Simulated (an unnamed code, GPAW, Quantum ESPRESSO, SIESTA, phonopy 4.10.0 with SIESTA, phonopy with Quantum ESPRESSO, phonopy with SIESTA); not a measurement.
# Osmium (P6_3/mmc): bases and programs for finite displacements, part 2 of 2

Aim: the phonons of Osmium (P6_3/mmc) from the forces of several programs and bases.

Quantum ESPRESSO 7.5; DFT LDA, plane waves, GBRV ultrasoft pseudopotentials (first level; the others are named where they enter).

So far, highest frequency (cm⁻¹): step 5 (from forces to phonons, Quantum ESPRESSO LDA (own cell)) 226.

## Step 8: The level's own cell, SIESTA LDA DZP

A level has its own equilibrium cell, which is sought here; levels that aren't relaxed below take the first one's cell. Strictly confined atomic orbitals (DZP) keep the basis small; forces then carry an error of the basis and a ripple from the real-space grid.

This step: DFT LDA, numerical atomic orbitals (DZP), PseudoDojo norm-conserving pseudopotentials converted to PSML (SIESTA 5.4.2).

Input file relax.py:

```python
import os
import numpy as np
from ase.io import read, write
from ase.units import Rydberg
from ase.calculators.siesta import Siesta
from ase.calculators.siesta.parameters import Species
from ase.constraints import FixSymmetry
from ase.optimize import BFGS
from ase.filters import FrechetCellFilter

def calculator(label):
    return Siesta(label='siesta', directory=label, command='mpirun -n 4 siesta < PREFIX.fdf > PREFIX.out', xc='PW92', basis_set='DZP',
                  energy_shift=0.005 * Rydberg, mesh_cutoff=800 * Rydberg, spin='non-polarized', pseudo_path=os.path.abspath('pseudo'), symlink_pseudos=True,
                  species=[Species(symbol=e, basis_set='DZP', pseudopotential=e + '.psml') for e in ['Os']],
                  fdf_arguments={'kgrid.MonkhorstPack': ['18 0 0 0.0', '0 18 0 0.0', '0 0 10 0.0'], 'SCF.DM.Tolerance': 1e-6, 'MaxSCFIterations': 200, 'SCF.MustConverge': True,
                                 'ElectronicTemperature': '0.1 eV', 'SCF.Mixer.Weight': 0.2, 'SCF.Mixer.History': 8, 'Diag.ParallelOverK': True,
                                 'Grid.CellSampling': ['0.5 0.5 0.0', '0.5 0.0 0.5', '0.0 0.5 0.5']})

atoms = read('POSCAR')
atoms.set_constraint(FixSymmetry(atoms, symprec=1e-3))
atoms.calc = calculator('relax')
opt = BFGS(FrechetCellFilter(atoms), trajectory='relax.traj')
if not opt.run(fmax=0.002, steps=80):
    raise RuntimeError('relaxation not converged')
print('cell', atoms.cell.cellpar().round(4), 'volume per atom', round(atoms.get_volume() / len(atoms), 4))
```

Input file POSCAR:

```
Os
 1.0000000000000000
     2.7154647500678788    0.0000000000000000    0.0000000000000000
    -1.3577324000339397    2.3516614422061890    0.0000000000000000
     0.0000000000000000    0.0000000000000000    4.2909449999999989
 Os 
   2
Direct
  0.3333333333333334  0.6666666666666666  0.2500000000000000
  0.6666666666666667  0.3333333333333333  0.7500000000000000
```

Started as:

```
$ python relax.py
```

What it wrote:

```text
[clock times left out]
Step          Energy          fmax
BFGS:    0    -5510.517076        0.399583
BFGS:    1    -5510.519555        0.075658
BFGS:    2    -5510.519613        0.017461
BFGS:    3    -5510.519621        0.008831
BFGS:    4    -5510.519624        0.001505
cell [  2.7207   2.7207   4.3074  90.      90.     120.    ] volume per atom 13.8062
```

Hardware: 4 MPI ranks of Arm Neoverse V1, shared host.

The steps of the relaxation:

```
step  energy less that of the first step (eV)  largest force (eV/Å)  volume (Å³)
   1                                   0.0000                0.0003        27.40
   2                                  -0.0025                0.0000        27.59
   3                                  -0.0025                0.0000        27.61
   4                                  -0.0025                0.0000        27.61
   5                                  -0.0025                0.0000        27.61
```

```
conventional cell, symmetrised  before  after  change
                         a (Å)   2.715  2.721  +0.2 %
                         b (Å)   2.715  2.721  +0.2 %
                         c (Å)   4.291  4.307  +0.4 %
              volume (Å³/atom)   13.70  13.81  +0.8 %
```

Final coordinates:

```cif
data_structure
_symmetry_space_group_name_H-M 'P 1'
_symmetry_Int_Tables_number 1
_cell_length_a 2.7207
_cell_length_b 2.7207
_cell_length_c 4.3074
_cell_angle_alpha 90.000
_cell_angle_beta 90.000
_cell_angle_gamma 120.000
_cell_volume 27.61
loop_
_atom_site_label
_atom_site_type_symbol
_atom_site_fract_x
_atom_site_fract_y
_atom_site_fract_z
_atom_site_occupancy
Os1 Os 0.33333 0.66667 0.25000 1
Os2 Os 0.66667 0.33333 0.75000 1
```

Worked out from the results:

```
volume per atom : 13.81 Å³
```

Its volume is 0.8 % above that of the first level.

## Step 9: Displaced cells, SIESTA LDA DZP (own cell)

Input file forces.py:

```python
import os
import numpy as np
from ase.io import read, write
from ase.units import Rydberg
from ase.calculators.siesta import Siesta
from ase.calculators.siesta.parameters import Species
from glob import glob

def calculator(label):
    return Siesta(label='siesta', directory=label, command='mpirun -n 4 siesta < PREFIX.fdf > PREFIX.out', xc='PW92', basis_set='DZP',
                  energy_shift=0.005 * Rydberg, mesh_cutoff=800 * Rydberg, spin='non-polarized', pseudo_path=os.path.abspath('pseudo'), symlink_pseudos=True,
                  species=[Species(symbol=e, basis_set='DZP', pseudopotential=e + '.psml') for e in ['Os']],
                  fdf_arguments={'kgrid.MonkhorstPack': ['8 0 0 0.0', '0 8 0 0.0', '0 0 4 0.0'], 'SCF.DM.Tolerance': 1e-6, 'MaxSCFIterations': 200, 'SCF.MustConverge': True,
                                 'ElectronicTemperature': '0.1 eV', 'SCF.Mixer.Weight': 0.2, 'SCF.Mixer.History': 8, 'Diag.ParallelOverK': True,
                                 'Grid.CellSampling': ['0.5 0.5 0.0', '0.5 0.0 0.5', '0.0 0.5 0.5']})

forces = []
for name in sorted(glob('POSCAR-*')):
    atoms = read(name, format='vasp')
    atoms.calc = calculator(name.replace('POSCAR', 'disp'))
    forces.append(atoms.get_forces())
    print(name, 'energy', round(atoms.get_potential_energy(), 6), 'eV  largest force', round(float(abs(forces[-1]).max()), 5), 'eV/A', flush=True)
np.save('forces.npy', np.array(forces))
```

Input file POSCAR:

```
Os
 1.0000000000000000
     2.7206984901629809    0.0000000000000000    0.0000000000000000
    -1.3603492200814906    2.3561940229528648    0.0000000000000000
     0.0000000000000000    0.0000000000000000    4.3073850999999994
 Os 
   2
Direct
  0.3333333333333333  0.6666666666666666  0.2500000000000000
  0.6666666666666666  0.3333333333333333  0.7500000000000000
```

Input file displace.py:

```python
import phonopy
from phonopy.interface.calculator import read_crystal_structure, write_supercells_with_displacements

cell, info = read_crystal_structure('POSCAR', interface_mode='vasp')
ph = phonopy.Phonopy(cell, supercell_matrix=[2, 2, 2], primitive_matrix='P')
ph.generate_displacements(distance=0.02)
write_supercells_with_displacements('vasp', ph.supercell, ph.supercells_with_displacements)
ph.save('phonopy_disp.yaml')
print(len(ph.supercells_with_displacements), 'displaced supercells of', len(ph.supercell), 'atoms')
```

Started as:

```
$ python displace.py
$ python forces.py
```

What it wrote:

```text
POSCAR-001 energy -44083.914812 eV  largest force 0.37514 eV/A
```

Numbers from this step:

- net force left over, by displaced cell: 7.10e-4 eV/Å

The largest force component is 0.38 eV/Å.

## Step 10: From forces to phonons, SIESTA LDA DZP (own cell)

Input file phonons.py:

```python
import numpy as np
import phonopy

ph = phonopy.load('phonopy_disp.yaml', produce_fc=False, is_nac=False)
f = np.load('forces.npy')
ph.forces = f - f.mean(axis=1, keepdims=True)
ph.produce_force_constants()
ph.symmetrize_force_constants()
ph.run_mesh([2, 2, 2], is_gamma_center=True)
for q, w, x in zip(ph.mesh.qpoints, ph.mesh.weights, ph.mesh.frequencies):
    print('q', np.round(q, 4), 'weight', w, 'THz', np.round(x, 3))
ph.run_mesh([15, 15, 15], is_gamma_center=True)
ph.run_thermal_properties(temperatures=[100, 300], cutoff_frequency=0.05)
for t, F, S, C in zip(*ph.thermal_properties.thermal_properties):
    print(f'T {t:.0f} K  F {F:.3f} kJ/mol  S {S:.3f} J/K/mol  Cv {C:.3f} J/K/mol')
```

Started as:

```
$ python phonons.py
```

What it wrote:

```text
q [0. 0. 0.] weight 1 THz [-0.    -0.    -0.     5.135  5.135  7.503]
q [-0.5  0.   0. ] weight 3 THz [3.602 4.917 4.956 5.738 5.893 6.286]
q [ 0.   0.  -0.5] weight 1 THz [3.665 3.665 3.665 3.665 5.878 5.878]
q [-0.5  0.  -0.5] weight 3 THz [4.244 4.244 4.801 4.801 7.183 7.183]
T 100 K  F 5.430 kJ/mol  S 18.687 J/K/mol  Cv 31.316 J/K/mol
T 300 K  F -3.379 kJ/mol  S 63.974 J/K/mol  Cv 47.126 J/K/mol
```

Numbers from this step:

```yaml
highest_optical_zone_centre_mode_no_lo_to_term: 250.3 cm⁻¹
lowest_optical_zone_centre_mode: 171.3 cm⁻¹
lowest_mode_on_the_q_mesh_acoustic_ones_at_the_zone_centre_apart: 120.2 cm⁻¹
```

No LO-TO term; unit eigenvectors of the mass-weighted matrix. Modes at Γ:

```
mode  frequency (cm⁻¹)
   1               0.0
   2               0.0
   3               0.0
   4             171.3
   5             171.3
   6             250.3
```

Displacements in mode 4 (171.3 cm⁻¹), the largest set to 1:
```
Os1  0.27  1.00  0.00
Os2 -0.27 -1.00  0.00
```

Displacements in mode 6 (250.3 cm⁻¹), the largest set to 1:
```
Os1  0.00  0.00  1.00
Os2  0.00  0.00 -1.00
```

Frequencies (cm⁻¹) at each irreducible wavevector; negative means imaginary. Frequencies by wavevector:

```
q (fractions)  star  mode 1  mode 2  mode 3  mode 4  mode 5  mode 6
        0 0 0     1       0       0       0   171.3   171.3   250.3
     -0.5 0 0     3   120.2     164   165.3   191.4   196.6   209.7
     0 0 -0.5     1   122.2   122.2   122.2   122.2   196.1   196.1
  -0.5 0 -0.5     3   141.6   141.6   160.2   160.2   239.6   239.6
```

Phonopy, no LO-TO term. The phonon branches at the labelled points (cm⁻¹):

```
    point  branch 1  branch 2  branch 3  branch 4  branch 5  branch 6
        Γ         0         0         0       171       171       250
  halfway        84       102       133       182       196       219
        M       120       164       165       191       197       210
  halfway       138       163       165       193       193       211
        K       160       163       163       189       189       215
  halfway       102       115       143       189       198       210
        Γ         0         0         0       171       171       250
  halfway        67        67       113       159       159       239
        A       122       122       122       122       196       196
  halfway       139       139       142       142       214       214
        L       142       142       160       160       240       240
  halfway       131       131       178       178       237       237
        H       126       126       192       192       234       234
  halfway       134       134       156       156       219       219
        A       122       122       122       122       196       196
jump to L       142       142       160       160       240       240
  halfway       133       148       151       183       222       228
        M       120       164       165       191       197       210
jump to H       126       126       192       192       234       234
  halfway       139       139       170       209       217       217
        K       160       163       163       189       189       215
```

The phonon branches as a text plot (rows in cm⁻¹):

```
    245 |**                  ****
    235 |  *               **           **********       *   *
    224 |   *             *      *     *          *       *   *
    214 |    * ********               *            **      **  **
    203 |    **        ***        * **               **    * ***
    193 |   *  ******** ***        *          **       **  **   *
    183 |  *****      **  ***     *          *  **        *  *
    172 |***    *      **   ****            *     *      *    *
    162 |     *  ******  *      *        ***               **  **
    151 |    * **   *  *         *     **          **    **    *
    141 |          *   **        *    ******         *   *
    130 |     *   *     ***       * **      ***********   *  **
    120 |    * ***       *         *                   **  **
    110 |   *              *      *
     99 |    **           *     *
     89 |  **             *      *
     78 |                  **
     68 |  **              **
     57 |  *                *  **
     47 | *
     37 | *                    *
     26 |**                  *
     16 |*                   *
      5 |                     *
         Γ      M    K        Γ   A       L    H       A|L M|H  K
```

The highest mode goes from 226 cm⁻¹ in the first level to 250 cm⁻¹, in a cell 0.8 % larger, far more than the cell should explain.

## Step 11: The two compared: Quantum ESPRESSO LDA GBRV ultrasoft 40 (own cell) and SIESTA LDA DZP (own cell)

Modes are matched by rank at each shared wavevector, so modes of unlike symmetry can be paired where their order differs.

Numbers from this step:

```yaml
root_mean_square_difference: 12.34 cm⁻¹
largest_difference: 24.5 cm⁻¹
root_mean_square_difference_on_the_path: 12.4 cm⁻¹
largest_difference_on_the_path: 24.9 cm⁻¹
```

The 12 of 21 modes that differ most. Frequencies side by side:

```
q (reciprocal lattice)  mode  Quantum ESPRESSO LDA GBRV ultrasoft 40 (own cell) (cm⁻¹)  SIESTA LDA DZP (own cell) (cm⁻¹)
                 0 0 0     6                                                     226.5                             250.3
              -0.5 0 0     2                                                     149.1                               164
              -0.5 0 0     3                                                     159.2                             165.3
              -0.5 0 0     4                                                       177                             191.4
              -0.5 0 0     5                                                     184.7                             196.6
              -0.5 0 0     6                                                     185.2                             209.7
              0 0 -0.5     5                                                       185                             196.1
              0 0 -0.5     6                                                       185                             196.1
           -0.5 0 -0.5     1                                                     134.7                             141.6
           -0.5 0 -0.5     2                                                     134.7                             141.6
           -0.5 0 -0.5     5                                                     217.1                             239.6
           -0.5 0 -0.5     6                                                     217.1                             239.6
```

Lines: Quantum ESPRESSO LDA GBRV ultrasoft 40 (own cell). The phonon branches at the labelled points (cm⁻¹):

```
  point  branch 1  branch 2  branch 3  branch 4  branch 5  branch 6
      Γ         0         0         0       170       170       226
halfway        82       100       116       178       184       199
      M       117       149       159       177       185       185
halfway       130       152       156       174       179       193
      K       146       153       153       173       173       197
halfway        96       112       127       182       185       191
      Γ         0         0         0       170       170       226
halfway        66        66       109       157       157       219
      A       121       121       121       121       185       185
halfway       133       133       139       139       199       199
      L       135       135       155       155       217       217
halfway       128       128       167       167       216       216
      H       124       124       176       176       214       214
halfway       130       130       148       148       202       202
      A       121       121       121       121       185       185
      L       135       135       155       155       217       217
halfway       129       139       142       177       202       203
      M       117       149       159       177       185       185
      H       124       124       176       176       214       214
halfway       134       134       156       192       199       199
      K       146       153       153       173       173       197
```

The same for SIESTA LDA DZP (own cell):

```
point  branch 1  branch 2  branch 3  branch 4  branch 5  branch 6
    Γ         0         0         0       171       171       250
    M       120       164       165       191       197       210
    K       160       163       163       189       189       215
    Γ         0         0         0       171       171       250
    A       122       122       122       122       196       196
    L       142       142       160       160       240       240
    H       126       126       192       192       234       234
    A       122       122       122       122       196       196
    L       142       142       160       160       240       240
    M       120       164       165       191       197       210
    H       126       126       192       192       234       234
    K       160       163       163       189       189       215
```

The first set of phonon branches as a text plot (rows in cm⁻¹):

```
    245 |
    235 |
    224 |**                  ****
    214 |  *               **    *      ***********     **   *
    203 |   *             *           **           *      *   *
    193 |    ***  *******         * **              **     *  ***
    183 |  *********   *****       *                  **   ***
    172 |****  ******** *  ****   *          *****       ** **  *
    162 |      ****    *       **          **     *         * *
    151 |       ******* *        *      ***        *    *  **  **
    141 |     **    **** *       *    **            *    ***   *
    130 |    *     *   **         * **********  ******  * *  **
    120 |     * ***     **         *          **      **   **
    110 |    * *         **     * *
     99 |   * *           *
     89 |   **             *     *
     78 |  *              **
     68 |  **              **   *
     57 |  *                *  *
     47 |                   *
     37 | *                    *
     26 |**                  *
     16 |*                   *
      5 |                     *
         Γ      M    K        Γ   A       L    H        L   H   K
```

Differences on the mesh leave out the acoustic modes at Γ and count each listed wavevector once.

The largest difference on the solved modes is 24.5 cm⁻¹, 11 % of the first level's highest frequency, between 185 and 210 cm⁻¹ as paired by rank.

## Step 12: All levels side by side

Results are set side by side.

No LO-TO term in any row. Ladder, by row:

```
                                            level  volume (Å³/atom)  highest (cm⁻¹)  mean of the real modes (cm⁻¹)  deepest imaginary point, path included (cm⁻¹; 0: none)  zero-point energy (eV/cell)  supercell
Quantum ESPRESSO LDA GBRV ultrasoft 40 (own cell)              13.7           226.5                          157.3                                                       0                      0.05852      2x2x2
                        SIESTA LDA DZP (own cell)             13.81           250.3                          167.9                                                       0                      0.06246      2x2x2
```

The highest mode spans 226.5 to 250.3 cm⁻¹ over the rows.

## Step 13: Results

```
space group after relaxation                                                     : P6_3/mmc
highest optical zone-centre mode (no LO-TO term) (first level)                   : 226.5 cm⁻¹
lowest mode on the q mesh (acoustic ones at the zone centre apart) (first level) : 116.5 cm⁻¹
highest frequency, Quantum ESPRESSO LDA GBRV ultrasoft 40 (own cell)             : 226.5 cm⁻¹
highest frequency, SIESTA LDA DZP (own cell)                                     : 250.3 cm⁻¹
```

**Reading.** Each in its own relaxed cell, SIESTA LDA DZP misses Quantum ESPRESSO LDA GBRV ultrasoft 40 by 5.4 % of its highest frequency (root mean square). With Quantum ESPRESSO LDA, Osmium is stable on the wavevectors solved, and its spectrum reaches 226 cm⁻¹. Where modes are paired by rank, a crossing of modes can hide larger changes than these shares show. No phonons were obtained from GPAW LDA. These are harmonic frequencies at zero temperature: anharmonic shifts and linewidths and thermal expansion are left out. Spin-orbit coupling is left out, which can matter for the heavy elements here. In a metal the frequencies hang on the k mesh and the smearing, most of all near Kohn anomalies. The unnamed code's run uses PAW files made for PBE under another functional. The q mesh stands for a supercell only 5.4 Å across, so branches between the solved wavevectors are rough. The electrons are smeared by 0.1 eV in the forces, which acts like an electron temperature; in a metal or semimetal, modes can move by several per cent with it and with the k mesh.

[Host names and launcher messages were left out of these logs when they were recorded.]

[Logs are printed without paths, hosts, clocks, repeated set-up lines and the standing remarks that a program may print on its own settings, such as how far it seeks lower states.]

[Hosts, paths, dates, database ids (printed as entryN), source tags and the programs' standing remarks are cut or masked in the printed files.]
